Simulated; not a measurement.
Rows from a G0W0 calculation on WO3 (P4/nmm) (G0W0 on LDA, plane waves, PAW; 4×4×6 mesh, 289 empty bands, screening to 110 eV, hard PAW files), in eV. Spin-orbit coupling is left out.

The database entry behind the starting cell lists a temperature of 1200 K, so it need not match the best structure at ambient conditions.

| row | Σx | Σc | Vxc | Z |
| --- | --- | --- | --- | --- |
| A | -15.47 | -4.08 | -20.48 | 0.77 |
| B | -26.39 | 4.70 | -21.66 | 0.70 |
| C | -26.36 | 4.69 | -21.64 | 0.70 |
| D | -17.24 | -4.57 | -22.95 | 0.72 |
| E | -15.58 | -3.94 | -20.55 | 0.76 |
| F | -15.43 | -4.10 | -20.46 | 0.77 |

**Question.** Which rows are filled states and which are empty ones, and how can one tell?

Filled: B and C. Empty: A, D, E and F. The sign of Σc tells: for a filled state bare exchange, which holds its interaction with itself, lies below Vxc (Σx − Vxc is -4.7 eV or lower here) and screening gives part back as a positive Σc. For an empty state Σx lies above Vxc (+5.0 eV or more) and the Coulomb hole leaves Σc negative.

Run time: 58 s on 1 × NVIDIA H100 80GB HBM3 (shared by up to 3 runs) with 4 threads of AMD EPYC 7R13 (Zen 3), shared host (G0W0, LDA, WO3, 8 atoms, k-mesh 4×4×6, cutoff 930 eV, 289 empty bands, screening cutoff 110 eV, contour deformation).

[Runs of the session that timed out or met a known fault of the program may be left out.]

[Cells called generated may have been cut or substituted from an entry of the Crystallography Open Database or the Materials Project.]

[Hosts, paths, dates, database ids (printed as entryN), source tags and the programs' standing remarks are cut or masked in the printed files.]
